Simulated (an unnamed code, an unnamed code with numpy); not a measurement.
# Carriers in TiO2, part 3 of 3

Wanted: the gap, valleys, effective masses and constant-relaxation-time transport of TiO2.

unnamed code; DFT PBEsol, scalar-relativistic, plane waves, PAW; PAW set soft_1.

So far, gap on the ground-state mesh (eV): step 2 (a first look on a coarse mesh) 1.58; step 3 (relaxing the structure) 1.60; step 4 (tight relaxation) 1.64; step 6 (curvature at the band edges) 1.64.

## 7. Transport from the interpolated bands

The bands are interpolated by star functions and summed on a fine mesh. With rigid bands and one relaxation time τ, the Seebeck coefficient is free of τ and the conductivities scale with it.

This step: DFT PBEsol, scalar-relativistic, plane waves, PAW; PAW set soft_1 (unnamed code with numpy post-processing).

Numbers from this step:

```
hole density-of-states mass at 300 K     : 1.54 m_e, all valleys
electron density-of-states mass at 300 K : 0.775 m_e, all valleys; rough where light
gap used                                 : 1.639 eV
```

Rigid bands, constant relaxation time; rows that the mesh does not resolve are left out; y agrees with x. Transport, by row, the first 40 of 48 rows:

```csv
T (K),"doping (cm^-3, + holes)",mu - E_VBM (eV),S x (uV/K),S z (uV/K),sigma/tau x (1/(Ω m s)),sigma/tau z (1/(Ω m s)),kappa_e/tau x (W/(m K s)),kappa_e/tau z (W/(m K s)),S² sigma/tau x (W/(m K² s)),S² sigma/tau z (W/(m K² s)),"R_H, B along z (cm³/C)",Lorenz number (1e-8 V²/K²),conductivity mass (m_e),minority/majority carriers,mean S with tau ~ 1/DOS (uV/K)
300,-1.00e21,2.063,-25.6,-26.6,2.19e19,5.24e19,1.58e14,3.68e14,1.44e10,3.71e10,-0.00624,2.37,0.879,1.10e-36,-12.8
300,-3.00e20,1.841,-50.6,-52.6,7.48e18,1.73e19,5.22e13,1.22e14,1.91e10,4.78e10,-0.0208,2.34,0.787,1.90e-32,-28.9
300,-1.00e20,1.734,-98.5,-99.8,2.68e18,6.04e18,1.71e13,3.89e13,2.60e10,6.01e10,-0.0625,2.14,0.742,3.60e-30,-68.1
300,-3.00e19,1.669,-178.3,-178.5,8.21e17,1.84e18,4.79e12,1.09e13,2.61e10,5.88e10,-0.208,1.96,0.727,1.50e-28,-140.3
300,-1.00e19,1.631,-264.9,-264.7,2.75e17,6.19e17,1.54e12,3.51e12,1.93e10,4.34e10,-0.623,1.88,0.723,1.90e-27,-223
300,-3.00e18,1.596,-365.8,-365.3,8.27e16,1.86e17,4.55e11,1.04e12,1.11e10,2.49e10,-2.07,1.84,0.721,2.50e-26,-322.1
300,-1.00e18,1.567,-459.6,-459.1,2.76e16,6.22e16,1.51e11,3.44e11,5.83e9,1.31e10,-6.22,1.83,0.721,2.30e-25,-415.4
300,-1.00e17,1.506,-657.6,-657.1,2.76e15,6.22e15,1.51e10,3.43e10,1.19e9,2.69e9,-62.2,1.83,0.72,2.40e-23,-613.2
300,1.00e17,0.1597,748.1,747.2,2.91e15,6.86e14,1.65e10,3.94e9,1.63e9,3.83e8,62.5,1.89,1.3,2.40e-23,698.5
300,1.00e18,0.1,549.9,548.9,2.91e16,6.86e15,1.65e11,3.94e10,8.80e9,2.07e9,6.25,1.89,1.3,2.40e-25,500.3
300,3.00e18,0.0712,455.5,454.6,8.73e16,2.06e16,4.95e11,1.19e11,1.81e10,4.25e9,2.08,1.89,1.3,2.60e-26,406.2
300,1.00e19,0.0388,353,352,2.91e17,6.86e16,1.66e12,3.98e11,3.62e10,8.49e9,0.625,1.91,1.3,2.20e-27,304.2
300,3.00e19,0.0067,261.6,260.6,8.71e17,2.05e17,5.05e12,1.22e12,5.96e10,1.39e10,0.208,1.94,1.3,2.10e-28,214.4
300,1.00e20,-0.0369,168.7,167.8,2.88e18,6.76e17,1.76e13,4.30e12,8.20e10,1.90e10,0.0624,2.05,1.31,1.20e-29,125
300,3.00e20,-0.097,100.6,103.1,8.41e18,1.95e18,5.68e13,1.46e13,8.51e10,2.07e10,0.0209,2.28,1.35,3.90e-31,56.7
300,1.00e21,-0.1946,65.7,95.1,2.37e19,6.08e18,1.71e14,5.34e13,1.02e11,5.50e10,0.00653,2.46,1.58,2.70e-33,-18.3
600,-1.00e21,2.056,-48,-49,2.15e19,5.13e19,2.87e14,7.00e14,4.96e10,1.23e11,-0.00623,2.25,0.896,8.30e-19,-22.5
600,-3.00e20,1.829,-97.4,-100.2,7.31e18,1.70e19,9.40e13,2.19e14,6.94e10,1.71e11,-0.0208,2.15,0.801,2.30e-16,-62
600,-1.00e20,1.71,-166.5,-169.2,2.58e18,5.89e18,3.03e13,7.05e13,7.15e10,1.69e11,-0.0626,1.98,0.765,6.70e-15,-124.9
600,-3.00e19,1.624,-259.8,-262.1,7.90e17,1.79e18,8.79e12,2.04e13,5.33e10,1.23e11,-0.209,1.88,0.752,1.20e-13,-214.7
600,-1.00e19,1.56,-351.4,-353.4,2.65e17,6.00e17,2.89e12,6.73e12,3.27e10,7.50e10,-0.626,1.85,0.748,1.20e-12,-305
600,-3.00e18,1.496,-454,-456,7.96e16,1.80e17,8.64e11,2.01e12,1.64e10,3.75e10,-2.08,1.83,0.747,1.40e-11,-407.1
600,-1.00e18,1.438,-548.4,-550.3,2.66e16,6.02e16,2.88e11,6.69e11,7.98e9,1.82e10,-6.25,1.83,0.746,1.30e-10,-501.3
600,-1.00e17,1.319,-746.6,-748.6,2.66e15,6.02e15,2.87e10,6.68e10,1.48e9,3.37e9,-62.5,1.83,0.746,1.30e-8,-699.5
600,1.00e17,0.3803,853.5,879.3,2.58e15,6.48e14,2.94e10,1.10e10,1.88e9,5.01e8,65.7,2,1.45,1.30e-8,782.3
600,1.00e18,0.2611,655.2,681,2.58e16,6.48e15,2.94e11,1.10e11,1.11e10,3.01e9,6.57,2,1.45,1.30e-10,584
600,3.00e18,0.2041,560.7,586.6,7.75e16,1.94e16,8.81e11,3.29e11,2.44e10,6.69e9,2.19,2,1.45,1.40e-11,489.4
600,1.00e19,0.1411,457.5,483.6,2.58e17,6.48e16,2.94e12,1.10e12,5.39e10,1.51e10,0.658,2,1.46,1.30e-12,386.1
600,3.00e19,0.0823,364.3,391.3,7.70e17,1.94e17,8.79e12,3.31e12,1.02e11,2.97e10,0.22,2.01,1.46,1.40e-13,292.6
600,1.00e20,0.0134,265.9,295.7,2.52e18,6.41e17,2.91e13,1.11e13,1.78e11,5.60e10,0.0664,2.03,1.49,1.10e-14,192.7
600,3.00e20,-0.06,185.2,222.4,7.16e18,1.89e18,8.40e13,3.34e13,2.46e11,9.34e10,0.0226,2.07,1.56,8.80e-16,106.8
600,1.00e21,-0.1601,116.8,168.8,1.99e19,6.11e18,2.26e14,9.93e13,2.71e11,1.74e11,0.00721,2,1.84,3.80e-17,24.8
900,-1.00e21,2.045,-66.3,-70.5,2.08e19,4.99e19,3.70e14,9.35e14,9.12e10,2.48e11,-0.00622,2.04,0.925,1.30e-12,-32.4
900,-3.00e20,1.808,-134.8,-138.1,7.08e18,1.66e19,1.24e14,2.97e14,1.29e11,3.16e11,-0.0209,1.97,0.824,9.40e-11,-91.9
900,-1.00e20,1.672,-213.7,-217.1,2.48e18,5.72e18,4.12e13,9.76e13,1.13e11,2.69e11,-0.0628,1.87,0.793,1.60e-9,-166.6
900,-3.00e19,1.56,-311.2,-314.6,7.55e17,1.74e18,1.22e13,2.89e13,7.32e10,1.72e11,-0.209,1.82,0.781,2.30e-8,-262.2
900,-1.00e19,1.469,-404.1,-407.3,2.53e17,5.81e17,4.05e12,9.58e12,4.13e10,9.64e10,-0.628,1.81,0.778,2.20e-7,-354.4
900,-3.00e18,1.374,-507.2,-510.4,7.61e16,1.74e17,1.21e12,2.87e12,1.96e10,4.55e10,-2.09,1.8,0.776,2.50e-6,-457.3
900,-1.00e18,1.288,-601.6,-604.9,2.54e16,5.82e16,4.07e11,9.57e11,9.18e9,2.13e10,-6.28,1.81,0.776,2.30e-5,-551.7
900,-1.00e17,1.109,-795.8,-802.5,2.55e15,5.84e15,6.15e10,1.03e11,1.61e9,3.76e9,-62.3,2.29,0.775,0.0023,-749.3
```

Mean of the diagonal. The Seebeck coefficient by p-type doping:

| p-type doping (cm^-3) | 300 K (μV/K) | 600 K (μV/K) | 900 K (μV/K) |
| --- | --- | --- | --- |
| 1.0e17 | 748 | 862 | 923 |
| 1.0e18 | 550 | 664 | 746 |
| 3.0e18 | 455 | 569 | 651 |
| 1.0e19 | 353 | 466 | 548 |
| 3.0e19 | 261 | 373 | 454 |
| 1.0e20 | 168 | 276 | 353 |
| 3.0e20 | 102 | 198 | 267 |
| 1.0e21 | 75.5 | 134 | 183 |

The density of states has structure finer than the step of the table below, so its rows give means over 0.1 eV, whole bins alone (the curve runs from -1.5 to 3.12 eV). Peaks (eV: height): -1.42: 15.0, -1.26: 13.3, -1.16: 12.9, -1.12: 12.6, -0.98: 12.0, -0.66: 14.3, 2.86: 12.0.

Table of density of states by energy, zero at the valence-band maximum; means over each step:

```
energy (eV)  density of states (states/eV/cell)
       -1.4                                11.9
       -1.3                                8.37
       -1.2                                10.3
       -1.1                                11.2
       -1.0                                9.62
       -0.9                                8.70
       -0.8                                6.26
       -0.7                                11.9
       -0.6                                11.4
       -0.5                                7.90
       -0.4                                4.97
       -0.3                                4.87
       -0.2                                1.73
       -0.1                               0.601
        0.0                               0.141
        0.1                                   0
        0.2                                   0
        0.3                                   0
        0.4                                   0
        0.5                                   0
        0.6                                   0
        0.7                                   0
        0.8                                   0
        0.9                                   0
        1.0                                   0
        1.1                                   0
        1.2                                   0
        1.3                                   0
        1.4                                   0
        1.5                                   0
        1.6                             0.00805
        1.7                               0.155
        1.8                               0.282
        1.9                               0.390
        2.0                               0.495
        2.1                               0.595
        2.2                               0.714
        2.3                               0.935
        2.4                                1.06
        2.5                                1.15
        2.6                                1.76
        2.7                                6.46
        2.8                                9.67
        2.9                                9.66
        3.0                                7.82
```

Settings: bands on 8×8×8 points, 433 star functions (5 a point), sums on 60×60×33; no shift of the gap.

The thermal density-of-states mass of electrons, 0.78 mₑ, agrees with 0.72 mₑ from the curvature and the valley count.

## 8. What came out

```
gap                                                      : 1.639 eV, indirect
valence-band maximum                                     : M
conduction-band minimum                                  : Γ
electron masses (mₑ)                                     : 0.392, 0.986, 0.986
hole masses (mₑ)                                         : 0.919, 0.919, 3.95
Seebeck coefficient at 300 K, n-type 1e19 cm⁻³ (x, y, z) : -265, -265, -265 µV/K
Seebeck coefficient at 300 K, p-type 1e19 cm⁻³ (x, y, z) : 353, 353, 352 µV/K
```

What this shows: TiO2 has an indirect gap of 1.64 eV at this level, from M to Γ, with conductivity masses of 0.66 mₑ (from the curvature) for electrons and 1.2 mₑ for holes. The conduction valley is anisotropic: its heaviest mass is 2.5 times its lightest. At 1e20 cm⁻³ and 300 K the power factor over τ is larger for holes, by a factor of 1.6; equal relaxation times are assumed, which favours heavy bands. Between 1e17 and 1e18 cm⁻³ the Seebeck coefficient of holes falls by 198 µV/K, the (k/e) ln 10 = 198 µV/K a decade of a non-degenerate gas. The Lorenz number goes from 1.89 there (1.86 for one parabolic band at constant τ) to 2.46 at 1e21 cm⁻³, near the degenerate limit of 2.44, in 1e-8 V²/K². Semilocal functionals usually give gaps that are too small, and light masses that are too light along with them. The PAW files were made for PBE, whichever functional acts on the valence electrons.

Measured cost of this study's runs, whether or not they are used above (unnamed code, PBEsol, TiO2, 12 atoms, cutoff 600 eV), all on 4 threads of Arm Neoverse V1, shared host:

| run | k-mesh | dense mesh | runs | wall time |
| --- | --- | --- | --- | --- |
| SCF | 6×6×6 | – | 1 | 11 s |
| cell relaxation | 8×8×8 | – | 2 | 2.1 to 5.5 min each |
| SCF, dense-mesh levels and bands, from a saved state | 8×8×8 | 8×8×8 | 1 | 37 s |
| SCF and states at listed k-points, from a saved state | 8×8×8 | – | 1 | 47 s |

Each time is that of one step. Some steps read the files of earlier runs, which need not all be listed here.

[Launcher and loader lines and one remark on files are left out of these logs.]

[Logs are printed without paths, hosts, clocks, repeated set-up lines and the standing remarks that a program may print on its own settings, such as how far it seeks lower states.]

[Hosts, paths, dates, database ids (printed as entryN), source tags and the programs' standing remarks are cut or masked in the printed files.]
